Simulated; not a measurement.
# Ga2O3 (R-3c): Ga_i (4-fold void), q = 0, part 2 of 2

Wanted: the geometry of Ga_i (4-fold void) at charge 0 in Ga2O3 (R-3c), and the states that it brings. We take a cell of 80 host atoms with 1 Ga put in.

Plane-wave PAW DFT, PBEsol; relaxation and single points of a defect supercell.

So far: Starting point; Relaxation, PBEsol.

### 3. Single point

Level of this step: plane-wave PAW DFT, PBEsol; single point of a neutral defect supercell on the structure relaxed with PBEsol; PAW set soft_1.

Defect states can disperse in a cell of this size, so the energy is taken again at a 2×2×2 shifted mesh, on the relaxed structure. This run also reports how far each state near the gap is spread, and the spin density at the nuclei.

The sampling is now a 2×2×2 shifted mesh.

Input file q0_M1.point/input.yaml:

```yaml
crystal:
  checkpoint: "../q0_M1.relax.run"
  host: checkpoint
basis:
  ecutwfc: 420
  xc_grid: 2
hamiltonian:
  xc: pbesol
  pseudopotentials: { kind: paw, paw: { folder: soft_1 }, xc_functional: pbe }
kpoints:
  mp_grid: { grid: [2, 2, 2], shift: [0.5, 0.5, 0.5] }
magnetization:
  spin_polarized: true
  initial_magnetization: 1
  spin_locking: { lock_magnetization: hard }
scf:
  occupations: { method: fermi_dirac, width: 0.01 }
  max_iter: 60
output:
  forces: true
  eigenvalues: true
  charged_corrections:
    epsilon: [4.48, 4.48, 4.34]
    static_epsilon: [13.08, 13.08, 18.82]
    defect_position: [0.043095, 0.488884, 0.447135]
  eigenstates: { localisation: true }
  populations: true
  efg: {}
checkpoint:
  read: "../q0_M1.relax.run"
  write: "../q0_M1.point.run"
  compress: false
  write_wavefunctions: false
  write_every: 100000
```

Launch:

```
> dft run input.yaml --threads 4 --pin off --max-ram 15073MiB --backend cpu --events-out ev --progress --plain --runs-dir out
```

Numbers of over 12 decimals in the logs are rounded to 6 here.

Output:

```text
[...]
crystal.checkpoint: the structure is that of <dir>, a `relax` run, at its step 8: its result, under pbesol at a charge of 0 e; 81 atoms read, 0 with a starting moment; crystal.structure_sha256 for this input is
[...]
Crystal: 81 atoms, lattice volume = 776.784 Å³
Basis set: ecut = 420 eV, 15215 PW (Γ), exchange–correlation on 144×144×144 points (8 copies of the dense FFT grid, shifted against one another)
Bands: 440, of which v1, the nominal top of the filled ones, is band 359 counted from 1 (358 counted from 0)
Symmetry: 1 space group operations
[...]
k-points: 4 of 8 (time reversal used)
[...]
Stability of the state it starts from, as read at its close in the collinear treatment: not read negative (Ritz values of 1 − χ₀K, real part plus size of imaginary part, from 1.1 to 1.4, by its mixing steps under no symmetry); [...]
Starting moments: Σ|m| = 1 μB on 81 of 81 sites; this step starts from the density that it was given
[...]
iter 1 solved again at ethr=1.86e-6 eV; its pass at ethr=3.10e-3 eV (dr2=1.33e-2 eV) is discarded
[...]
SCF iter   8: F=-150470.346881 eV  HF=-150470.346881 eV  |F-HF|=6.96e-9  |Δ(HF+E_count)|=   8.21e-9  Δρ=6.32e-7 (↑6.22e-7 ↓6.32e-7)  dr2=9.62e-9  dr2_m=3.42e-11  M=1.000 μB ∫|m|=1.099 μB  ethr=4.65e-12  ⟨swp⟩=3.2  Hψ=8906  notcnv=0
SCF 1 converged in 8 iterations: F = -150470.346881 eV  dr2 = 9.62e-9
[...]
SCF converged after 8 iterations
[...]
Magnetization: 1.0000 μB (359.0000 up, 358.0000 down)
Absolute magnetization: 1.0101 μB (∫|ρ↑−ρ↓|, with the PAW one-centre terms)
[...]
Per-site moments (μB) at R_I (Å): [(0.00433566, 0.788988), (0.00497754, 0.777687), (0.00404335, 0.787650), [... 78 left out ...]
Free energy (F): -150470.346881 eV
[...]
Internal energy: -150470.346880 eV  (E = F + TS)
E sigma→0 (E₀):  -150470.346881 eV
Entropy (-TS):   -0.000000 eV (-0.000 meV/atom)
Fermi energy:    13.995714 (↑ 14.190622, ↓ 13.630909) eV
[...]
--- Forces (eV/Å), atoms counted from 1 ---
  atom   1  Ga    -0.02114647    -0.00799965    -0.04670536
  atom   2  Ga    -0.02717170    -0.01514679     0.00137348
  [... 5 atoms left out ...]
  atom   8  O      0.05227291    -0.03490224    -0.04232131
  [... 8 atoms left out ...]
  atom  17  O     -0.00203646    -0.06085142     0.03921011
  [... 6 atoms left out ...]
  atom  24  Ga     0.00197214    -0.03096981     0.00118812
  [... 1 atom left out ...]
  atom  26  O      0.05446027     0.02832556     0.03929682
  [... 14 atoms left out ...]
  atom  41  Ga    -0.00041346     0.00003713     0.05418885
  [... 18 atoms left out ...]
  atom  60  O     -0.05646233    -0.02794092    -0.04258676
  [... 8 atoms left out ...]
  atom  69  O      0.00500073     0.06256645    -0.04253374
  [... 5 atoms left out ...]
  atom  75  O     -0.05174959     0.03259076     0.03933461
  [... 5 atoms left out ...]
  atom  81  Ga    -0.00038003    -0.00048456     0.00119557
  max |Σ_I F_I| component: 1.12e-7 eV/Å
--- PAW observables at the nuclei: V_zz in 10²¹ V/m², potentials from the cell's mean, atoms counted from 1 ---
  [... 2 lines on atoms farther from the defect left out ...]
  atom   2  Ga V_zz =    +4.025696   η = 0.7412   by run symmetry: allowed
            electrostatic potential = -4135.039851 V   contact ρ = 191127.598083 e/Å³   contact ρ_s (e/Å³): all electrons +1.729664, valence +1.707331
  [... 10 lines on atoms farther from the defect left out ...]
  atom   8  O  V_zz =    -3.965063   η = 0.6853   by run symmetry: allowed
[...]
atom  17  O  V_zz =    -3.972501   η = 0.6814   by run symmetry: allowed
[...]
atom  24  Ga V_zz =    +4.016116   η = 0.7452   by run symmetry: allowed
[...]
atom  26  O  V_zz =    -3.973370   η = 0.6811   by run symmetry: allowed
[...]
atom  41  Ga V_zz =    +0.813203   η = 0.0041   by run symmetry: allowed
[...]
atom  60  O  V_zz =    -3.964956   η = 0.6851   by run symmetry: allowed
[...]
atom  69  O  V_zz =    -3.964269   η = 0.6852   by run symmetry: allowed
[...]
atom  75  O  V_zz =    -3.972080   η = 0.6814   by run symmetry: allowed
[...]
atom  81  Ga V_zz =    +0.063128   η = 0.0059   by run symmetry: allowed
[...]
--- Band table (eV; the first three rows and the last of 8) ---
[...]
[... further k-points left out ...]
--- Löwdin populations: 81 sites ---
  site symbol       q [e]    m [muB]
     0     Ga     12.0041     0.0136
     1     Ga     12.0105     0.0161
  [... 5 atoms left out ...]
     7      O      6.6424     0.0140
  [... 8 atoms left out ...]
    16      O      6.6424     0.0140
  [... 6 atoms left out ...]
    23     Ga     12.0105     0.0161
  [... 1 atom left out ...]
    25      O      6.6424     0.0140
  [... 14 atoms left out ...]
    40     Ga     12.0301     0.0149
  [... 18 atoms left out ...]
    59      O      6.6424     0.0140
  [... 8 atoms left out ...]
    68      O      6.6424     0.0140
  [... 5 atoms left out ...]
    74      O      6.6424     0.0140
  [... 5 atoms left out ...]
    80     Ga     12.0458     0.0102
  spilling = 0.002464 (of n_electrons = 717.000000)
```

It took 5 min on 4 threads of Arm Neoverse V1, shared host; peak memory 6.5 GiB.

Under PBEsol at a 2×2×2 shifted mesh the largest force component on this structure is 0.06 eV/Å.

From eigenstates.tsv, first k-point; energies on the run's zero. The participation number counts the atoms that a state is spread over, of 81; bands count from 0.

| spin | band | energy (eV) | occupation | participation | largest share on | share |
| --- | --- | --- | --- | --- | --- | --- |
| down | 352 | 9.080 | 1.00 | 34.3 | O18 | 0.07 |
| down | 353 | 9.080 | 1.00 | 34.2 | O57 | 0.07 |
| down | 354 | 9.082 | 1.00 | 42.7 | O30 | 0.04 |
| down | 355 | 9.110 | 1.00 | 25.8 | O65 | 0.09 |
| down | 356 | 9.110 | 1.00 | 25.7 | O80 | 0.09 |
| down | 357 | 12.275 | 1.00 | 80.1 | Ga34 | 0.02 |
| down | 358 | 14.097 | 0.00 | 77.7 | Ga34 | 0.02 |
| down | 359 | 15.046 | 0.00 | 39.0 | Ga34 | 0.07 |
| down | 360 | 15.237 | 0.00 | 39.7 | Ga34 | 0.08 |
| down | 361 | 15.274 | 0.00 | 66.3 | Ga73 | 0.03 |
| down | 362 | 15.274 | 0.00 | 66.4 | Ga51 | 0.03 |
| up | 353 | 9.063 | 1.00 | 33.9 | O57 | 0.07 |
| up | 354 | 9.065 | 1.00 | 42.8 | O30 | 0.04 |
| up | 355 | 9.094 | 1.00 | 25.6 | O65 | 0.09 |
| up | 356 | 9.094 | 1.00 | 25.4 | O80 | 0.09 |
| up | 357 | 12.247 | 1.00 | 80.0 | Ga34 | 0.02 |
| up | 358 | 14.068 | 1.00 | 77.6 | Ga34 | 0.02 |
| up | 359 | 15.017 | 0.00 | 38.6 | Ga34 | 0.07 |
| up | 360 | 15.211 | 0.00 | 38.9 | Ga34 | 0.08 |
| up | 361 | 15.251 | 0.00 | 66.2 | Ga73 | 0.03 |
| up | 362 | 15.251 | 0.00 | 66.2 | Ga51 | 0.03 |
| up | 363 | 15.253 | 0.00 | 52.6 | Ga33 | 0.05 |

Valence electrons by atom (Löwdin), nearest atoms first, with the excess over far atoms of the same element, which can also hold differences between inequivalent host sites (the log counts sites from 0):

| atom | distance from the centre (Å) | electrons | excess |
| --- | --- | --- | --- |
| Ga81 | 0.52 | 12.046 | 0.043 |
| O8 | 1.71 | 6.642 | -0.004 |
| O69 | 1.74 | 6.642 | -0.004 |
| O26 | 1.75 | 6.642 | -0.004 |
| Ga41 | 2.29 | 12.030 | 0.028 |
| O60 | 2.30 | 6.642 | -0.004 |
| O17 | 2.31 | 6.642 | -0.004 |
| O75 | 2.33 | 6.642 | -0.004 |

The atoms' spheres hold 0.61 of the 1 μB, none over 0.02 μB.

Isotropic hyperfine couplings from the contact spin densities (Fermi contact term with core polarisation, no dipolar part), the largest:

| atom | isotope | distance from the centre (Å) | contact spin density (e/Å³) | A (MHz) |
| --- | --- | --- | --- | --- |
| Ga44 | 69Ga | 5.37 | 1.91 | 304.8 |
| Ga32 | 69Ga | 5.38 | 1.91 | 304.7 |
| Ga34 | 69Ga | 5.27 | 1.89 | 301.4 |
| Ga42 | 69Ga | 4.89 | 1.88 | 300.4 |
| Ga2 | 69Ga | 2.55 | 1.73 | 275.7 |
| Ga52 | 69Ga | 3.38 | 1.73 | 275.7 |
| Ga62 | 69Ga | 3.04 | 1.73 | 275.6 |
| Ga14 | 69Ga | 3.02 | 1.73 | 275.6 |
| Ga74 | 69Ga | 3.44 | 1.73 | 275.5 |
| Ga24 | 69Ga | 2.63 | 1.73 | 275.5 |

### 4. Results

* charge: 0
* total moment: 1.00 μB, locked in the input
* energy gained in the first finished relaxation of this state as set up: 7.22 eV, from the start as set up
* largest displacement from the places given at the start: 0.51 Å
* neighbours of Ga81: O 1.98, O 1.98, O 1.98, O 1.98, O 1.98, O 1.98 Å
* states at the filling edge: highest filled above lowest empty

**Reading.** At charge 0 the cell relaxes by 7.22 eV from its start (a figure that depends in part on that start) in its first finished relaxation; after the last one (PBEsol) atoms stand up to 0.51 Å from the places given at the start. The energy fell by 7.216 eV from the randomly displaced start; against the sites as typed, Ga81 ends farthest off, by 0.51 Å, once the mean shift is taken out. Under PBEsol at a 2×2×2 shifted mesh, the highest filled level lies above the lowest empty one, over k-points or spin channels, under a smearing of 0.01 eV. Under PBEsol the spin or a carrier reads as spread out; as far as it is, those hyperfine couplings shrink as the cell grows and aren't those of a centre alone. Keep in mind: PBEsol makes the gap too small and tends to spread out bound carriers.

[Logs are printed without paths, hosts, clocks, repeated set-up lines and the standing remarks that a program may print on its own settings, such as how far it seeks lower states.]

[Hosts, paths, dates, database ids (printed as entryN), source tags and the programs' standing remarks are cut or masked in the printed files.]

[A defect's name tells the site on which it was built; relaxed atoms can leave that site.]

[For some hosts the program warned that the k-mesh of the response run may be too coarse for force constants and the static dielectric constant; such warnings are not shown here.]
